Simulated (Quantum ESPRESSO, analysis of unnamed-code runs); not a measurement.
## Li2TeO3 (C2/m):H_O (0), modes by finite differences (Quantum ESPRESSO)

Aim: the highest vibrational modes at H_O in Li2TeO3 (C2/m), charge 0, from forces under small displacements. Model: a cell of 48 host atoms with 1 O taken out and 1 H put in.

Calculated with Quantum ESPRESSO 7.5; Quantum ESPRESSO plane-wave DFT, PBEsol, GBRV 1.5 PBEsol potentials; relaxation and finite-displacement force constants of a defect supercell.

### Step 1. The starting structure

The cell holds 48 atoms: 16 Li, 8 Te, 23 O and 1 H. Cell: a = 10.928 Å, b = 10.928 Å, c = 13.088 Å, α = 92.5°, β = 92.5°, γ = 123.6°. It derives from Li2TeO3. Vacuum lies along c. Nearest the centre at fractional (0.337, 0.491, 0.083): H11 at 0.16 Å, Te5 at 1.90 Å, Li13 at 1.92 Å, Li38 at 1.95 Å, Li4 at 2.01 Å, O22 at 2.94 Å, O48 at 2.95 Å, O9 at 2.96 Å.

The host's cell was relaxed beforehand at this level; the supercell's shortest repeat is 10.3 Å, and it is sampled at the zone centre.

### Step 2. Relaxation

Harmonic modes want a structure without forces; the start is slightly displaced and has no symmetry.

The input, pw.in:

```
&CONTROL
  calculation = 'relax'
  prefix = 'pwscf'
  outdir = './tmp'
  pseudo_dir = './pseudo'
  tprnfor = .true.
  disk_io = 'low'
  nstep = 90
  forc_conv_thr = 0.00047
  etot_conv_thr = 0.0001
/
&SYSTEM
  ibrav = 0
  nat = 48
  ntyp = 4
  ecutwfc = 45
  ecutrho = 360
  nbnd = 126
  occupations = 'smearing'
  smearing = 'fd'
  degauss = 0.00073499
  nspin = 2
  starting_magnetization(1) = 0.1667
  starting_magnetization(2) = 0.0833
  starting_magnetization(3) = 0.0833
  starting_magnetization(4) = 0.5
  tot_magnetization = 1
  nosym = .true.
/
&ELECTRONS
  conv_thr = 5d-08
  electron_maxstep = 100
  mixing_beta = 0.3
/
&IONS
  ion_dynamics = 'bfgs'
/
ATOMIC_SPECIES
Li     6.9400 li_pbesol_v1.4.uspp.F.UPF
Te   127.6000 te_pbesol_v1.uspp.F.UPF
O     15.9990 o_pbesol_v1.2.uspp.F.UPF
H      1.0080 h_pbesol_v1.4.uspp.F.UPF
CELL_PARAMETERS angstrom
   5.1604038725   -9.6331279588   -0.0241254601
   5.1604038725    9.6331279588   -0.0241254601
  -1.1404034255    0.0000000000   13.0384117168
ATOMIC_POSITIONS crystal
Li     0.1796693967    0.0213807948    0.0706690407
Li     0.0206386934    0.1791810481    0.0695480940
Li     0.4783347442    0.3177802768    0.9307486421
Li     0.3346034181    0.4874281438    0.9295894140
Te     0.3721020221    0.3682858824    0.1606910242
Te     0.1349599945    0.1353934159    0.8347184404
O      0.3198377880    0.3180474075    0.8602043911
O      0.1793546244    0.1770379409    0.1388501045
O      0.4930386250    0.3389852376    0.0813632247
O      0.1637409134    0.0113317056    0.9165350552
H      0.3473079265    0.4912830077    0.0927076323
O      0.0091032581    0.1619241075    0.9162123930
Li     0.1724959337    0.5095330268    0.0694989242
Li     0.0193038427    0.6756700119    0.0680666237
Li     0.4760573919    0.8184892081    0.9288635330
Li     0.3200313398    0.9801044338    0.9294262044
Te     0.3628015407    0.8624741672    0.1657824566
Te     0.1363468917    0.6358316706    0.8333951044
O      0.3212184078    0.8188614152    0.8610353436
O      0.1768880831    0.6800850173    0.1388730850
O      0.4903189702    0.8374660485    0.0828858679
O      0.1612958946    0.5091252352    0.9156357871
O      0.3345782162    0.9888388347    0.0847107986
O      0.0108724952    0.6617276158    0.9165986287
Li     0.6828076612    0.0231029680    0.0703375110
Li     0.5253258669    0.1819430526    0.0729415613
Li     0.9774955625    0.3222565421    0.9298877316
Li     0.8195010183    0.4767352222    0.9299672985
Te     0.8661008412    0.3666931173    0.1659593170
Te     0.6323560485    0.1315270593    0.8326596464
O      0.8191197141    0.3179214288    0.8591352298
O      0.6820827608    0.1803891131    0.1402455773
O      0.9897781128    0.3378473677    0.0827188827
O      0.6623621978    0.0116382720    0.9188265155
O      0.8377743156    0.4909159158    0.0837423356
O      0.5084819057    0.1626197089    0.9178724771
Li     0.6778917351    0.5209788947    0.0712680642
Li     0.5253844903    0.6749946677    0.0693632429
Li     0.9773939978    0.8185172952    0.9304850208
Li     0.8158384761    0.9748702346    0.9303124106
Te     0.8672641344    0.8667472006    0.1649742601
Te     0.6350479245    0.6341394668    0.8333713138
O      0.8204975066    0.8224370076    0.8601266201
O      0.6782861947    0.6810602995    0.1396834020
O      0.9890828259    0.8383432597    0.0827087417
O      0.6628990010    0.5088263425    0.9154883923
O      0.8389196783    0.9916701712    0.0836106957
O      0.5105117938    0.6619521292    0.9151434737
K_POINTS gamma
```

Run with:

```console
> OMP_NUM_THREADS=1 mpirun -n 4 pw.x -in pw.in > pw.out
```

The program printed:

```text
[shortened: banners, details of potentials and solvers, and blank lines are left out]
     gamma-point specific algorithms are used
     bravais-lattice index     =            0
     lattice parameter (alat)  =      20.6515  a.u.
     unit-cell volume          =    8744.2927 (a.u.)^3
     number of atoms/cell      =           48
     number of atomic types    =            4
     number of electrons       =       235.00 (up: 118.00, down: 117.00)
     number of Kohn-Sham states=          126
     kinetic-energy cutoff     =      45.0000  Ry
     charge density cutoff     =     360.0000  Ry
     scf convergence threshold =      5.0E-08
     mixing beta               =       0.3000
     number of iterations used =            8  plain     mixing
     energy convergence thresh.=      1.0E-04
     force convergence thresh. =      4.7E-04
     Exchange-correlation= SLA  PW   PSX  PSC
                           (   1   4  10   8   0   0   0)
     nstep                     =           90
     crystal axes: (cart. coord. in units of alat)
               a(1) = (   0.472206  -0.881485  -0.002208 )
               a(2) = (   0.472206   0.881485  -0.002208 )
               a(3) = (  -0.104353   0.000000   1.193088 )
     PseudoPot. # 1 for Li read from file:
     li_pbesol_v1.4.uspp.F.UPF
     Pseudo is Ultrasoft, Zval =  3.0
     PseudoPot. # 2 for Te read from file:
     te_pbesol_v1.uspp.F.UPF
     Pseudo is Ultrasoft + core correction, Zval =  6.0
[...]
PseudoPot. # 3 for O  read from file:
     o_pbesol_v1.2.uspp.F.UPF
     Pseudo is Ultrasoft + core correction, Zval =  6.0
[...]
PseudoPot. # 4 for H  read from file:
     h_pbesol_v1.4.uspp.F.UPF
     Pseudo is Ultrasoft, Zval =  1.0
     atomic species   valence    mass     pseudopotential
     Li                3.00     6.94000     Li( 1.00)
     Te                6.00   127.60000     Te( 1.00)
     O                 6.00    15.99900     O ( 1.00)
     H                 1.00     1.00800     H ( 1.00)
     Starting magnetic structure
     atomic species   magnetization
     Li              0.167
     Te              0.083
     O               0.083
     H               0.500
     No symmetry found
     site n.     atom                  positions (alat units)
         1        Li     tau(   1) = (   0.0875626  -0.1395291   0.0838705  )
         2        Li     tau(   2) = (   0.0870985   0.1397528   0.0825359  )
         3        Li     tau(   3) = (   0.2788036  -0.1415264   1.1087076  )
         4        Li     tau(   4) = (   0.2911625   0.1347128   1.1072673  )
[...]
number of k points=     1  Fermi-Dirac smearing, width (Ry)=  0.0007
                       cart. coord. in units 2pi/alat
        k(    1) = (   0.0000000   0.0000000   0.0000000), wk =   1.0000000
     Dense  grid:   504317 G-vectors     FFT dimensions: ( 125, 125, 150)
     Smooth grid:   178258 G-vectors     FFT dimensions: (  90,  90, 108)
     Generating pointlists ...
     new r_m :   0.0693 (alat units)  1.4308 (a.u.) for type    1
     new r_m :   0.0671 (alat units)  1.3853 (a.u.) for type    2
     new r_m :   0.0693 (alat units)  1.4308 (a.u.) for type    3
     new r_m :   0.0671 (alat units)  1.3853 (a.u.) for type    4
     starting charge     227.7854, renormalised to     235.0000
     Self-consistent Calculation
     iteration #  1     ecut=    45.00 Ry     beta= 0.30
     total energy              =   -1182.87165701 Ry
     estimated scf accuracy    <      13.16606197 Ry
     total magnetization       =     1.00 Bohr mag/cell
     absolute magnetization    =     2.76 Bohr mag/cell
     iteration #  2     ecut=    45.00 Ry     beta= 0.30
     total energy              =   -1185.08639590 Ry
     estimated scf accuracy    <       1.01342786 Ry
     total magnetization       =     1.00 Bohr mag/cell
[...]
c_bands:  1 eigenvalues not converged
[...]
[... 249 further cycles ...]
     iteration #  7     ecut=    45.00 Ry     beta= 0.30
     total energy              =   -1185.52246700 Ry
     estimated scf accuracy    <          4.1E-09 Ry
     total magnetization       =     1.00 Bohr mag/cell
     absolute magnetization    =     1.05 Bohr mag/cell
     iteration #  8     ecut=    45.00 Ry     beta= 0.30
     Magnetic moment per site  (integrated on atomic sphere of radius R)
     atom   1 (R=0.069)  charge=  2.1002  magn=  0.0001
     atom   2 (R=0.069)  charge=  2.0979  magn=  0.0019
     atom   3 (R=0.069)  charge=  2.0974  magn=  0.0005
     atom   4 (R=0.069)  charge=  2.0996  magn=  0.0050
[...]
End of self-consistent calculation
 ------ SPIN UP ------------
          k = 0.0000 0.0000 0.0000 ( 22253 PWs)   bands (ev):
   -43.3065 -43.2370 -43.1534 -43.0477 -43.0055 -42.9957 -42.9929 -42.9890
   -42.9796 -42.9761 -42.9710 -42.9529 -42.9202 -42.9149 -42.9030 -42.9015
   -19.2929 -19.2141 -19.1775 -19.1472 -19.1186 -19.1090 -19.0996 -18.3803
   -17.9245 -17.8432 -17.8277 -17.8019 -17.7907 -17.7619 -17.7335 -17.7245
[...]
------ SPIN DOWN ----------
          k = 0.0000 0.0000 0.0000 ( 22253 PWs)   bands (ev):
   -43.3017 -43.2259 -43.1423 -43.0476 -43.0055 -42.9956 -42.9929 -42.9889
   -42.9796 -42.9761 -42.9709 -42.9519 -42.9202 -42.9148 -42.9025 -42.8974
   -19.2908 -19.2113 -19.1756 -19.1445 -19.1179 -19.1087 -19.0992 -18.2816
   -17.9216 -17.8405 -17.8245 -17.7990 -17.7880 -17.7593 -17.7322 -17.7236
[...]
the spin up/dw Fermi energies are     1.4906    0.0423 ev
!    total energy              =   -1185.52246701 Ry
     estimated scf accuracy    <          3.4E-10 Ry
     smearing contrib. (-TS)   =       0.00000000 Ry
     internal energy E=F+TS    =   -1185.52246701 Ry
     The total energy is F=E-TS. E is the sum of the following terms:
     one-electron contribution =   -3198.09547981 Ry
     hartree contribution      =    1656.04926115 Ry
     xc contribution           =    -334.67335277 Ry
     ewald contribution        =     691.19710443 Ry
     total magnetization       =     1.00 Bohr mag/cell
     absolute magnetization    =     1.05 Bohr mag/cell
     convergence has been achieved in   8 iterations
     Forces acting on atoms (cartesian axes, Ry/au):
     atom    1 type  1   force =     0.00007330   -0.00010434    0.00002009
     atom    2 type  1   force =     0.00015528   -0.00005439   -0.00018512
     atom    3 type  1   force =    -0.00007205   -0.00006357   -0.00005384
     atom    4 type  1   force =    -0.00035304    0.00032910   -0.00003897
[...]
Total force =     0.001844     Total SCF correction =     0.000037
     Energy error            =      7.6E-06 Ry
     Gradient error          =      5.1E-04 Ry/Bohr
     number of scf cycles    =  28
     number of bfgs steps    =  27
     energy             old  =   -1185.5224593922 Ry
     energy             new  =   -1185.5224670056 Ry
     CASE: energy            _new < energy            _old
     new trust radius        =       0.0023608993 bohr
     new conv_thr            =       0.0000000005 Ry
ATOMIC_POSITIONS (crystal)
Li               0.1811889679        0.0224530533        0.0703168855
Li               0.0277031734        0.1843800159        0.0710690915
Li               0.4754639244        0.3204601860        0.9315401744
Li               0.3167309653        0.4771684639        0.9201823531
[...]
Generating pointlists ...
     Self-consistent Calculation
     iteration #  1     ecut=    45.00 Ry     beta= 0.30
     total energy              =   -1185.52247215 Ry
     estimated scf accuracy    <       0.00000498 Ry
     total magnetization       =     1.00 Bohr mag/cell
     absolute magnetization    =     1.05 Bohr mag/cell
     iteration #  2     ecut=    45.00 Ry     beta= 0.30
     total energy              =   -1185.52247260 Ry
     estimated scf accuracy    <       0.00000124 Ry
     total magnetization       =     1.00 Bohr mag/cell
[...]
iteration #  7     ecut=    45.00 Ry     beta= 0.30
     total energy              =   -1185.52247270 Ry
     estimated scf accuracy    <          2.1E-09 Ry
     total magnetization       =     1.00 Bohr mag/cell
     absolute magnetization    =     1.05 Bohr mag/cell
     iteration #  8     ecut=    45.00 Ry     beta= 0.30
     Magnetic moment per site  (integrated on atomic sphere of radius R)
     atom   1 (R=0.069)  charge=  2.1003  magn=  0.0001
     atom   2 (R=0.069)  charge=  2.0978  magn=  0.0019
     atom   3 (R=0.069)  charge=  2.0974  magn=  0.0005
     atom   4 (R=0.069)  charge=  2.0995  magn=  0.0050
[...]
End of self-consistent calculation
 ------ SPIN UP ------------
          k = 0.0000 0.0000 0.0000 ( 22253 PWs)   bands (ev):
   -43.3076 -43.2386 -43.1557 -43.0474 -43.0053 -42.9950 -42.9924 -42.9887
   -42.9792 -42.9759 -42.9699 -42.9529 -42.9186 -42.9150 -42.9027 -42.9020
   -19.2931 -19.2141 -19.1779 -19.1471 -19.1187 -19.1088 -19.0986 -18.3792
   -17.9245 -17.8434 -17.8275 -17.8018 -17.7908 -17.7618 -17.7337 -17.7250
[...]
------ SPIN DOWN ----------
          k = 0.0000 0.0000 0.0000 ( 22253 PWs)   bands (ev):
   -43.3028 -43.2275 -43.1446 -43.0474 -43.0053 -42.9949 -42.9924 -42.9887
   -42.9792 -42.9759 -42.9698 -42.9520 -42.9186 -42.9148 -42.9022 -42.8980
   -19.2910 -19.2113 -19.1760 -19.1444 -19.1179 -19.1085 -19.0982 -18.2806
   -17.9216 -17.8406 -17.8243 -17.7989 -17.7880 -17.7593 -17.7324 -17.7240
[...]
the spin up/dw Fermi energies are     1.4903    0.0420 ev
!    total energy              =   -1185.52247270 Ry
     estimated scf accuracy    <          7.6E-11 Ry
     smearing contrib. (-TS)   =       0.00000000 Ry
     internal energy E=F+TS    =   -1185.52247270 Ry
     The total energy is F=E-TS. E is the sum of the following terms:
     one-electron contribution =   -3198.12418236 Ry
     hartree contribution      =    1656.06430960 Ry
     xc contribution           =    -334.67316797 Ry
     ewald contribution        =     691.21056803 Ry
     total magnetization       =     1.00 Bohr mag/cell
     absolute magnetization    =     1.05 Bohr mag/cell
     convergence has been achieved in   8 iterations
     Forces acting on atoms (cartesian axes, Ry/au):
     atom    1 type  1   force =     0.00005193   -0.00009867   -0.00000072
     atom    2 type  1   force =     0.00009551   -0.00003580   -0.00018589
     atom    3 type  1   force =    -0.00009017   -0.00011774   -0.00000922
     atom    4 type  1   force =    -0.00032614    0.00025599   -0.00017160
[...]
Total force =     0.001637     Total SCF correction =     0.000016
     Energy error            =      5.7E-06 Ry
     Gradient error          =      3.7E-04 Ry/Bohr
     bfgs converged in  29 scf cycles and  28 bfgs steps
     (criteria: energy <  1.0E-04 Ry, force <  4.7E-04 Ry/Bohr)
     End of BFGS Geometry Optimization
     Final energy             =   -1185.5224727044 Ry
Begin final coordinates
ATOMIC_POSITIONS (crystal)
Li               0.1811889679        0.0224530533        0.0703168855
Li               0.0277031734        0.1843800159        0.0710690915
Li               0.4754639244        0.3204601860        0.9315401744
Li               0.3167309653        0.4771684639        0.9201823531
[...]
End final coordinates
   JOB DONE.
```

It took 32 min on 4 MPI ranks of Arm Neoverse V2, shared host; peak memory 2.1 GiB.

[end of part 1 of 2]

[Logs are printed without paths, hosts, clocks, repeated set-up lines and the standing remarks that a program may print on its own settings, such as how far it seeks lower states.]

[Hosts, paths, dates, database ids (printed as entryN), source tags and the programs' standing remarks are cut or masked in the printed files.]
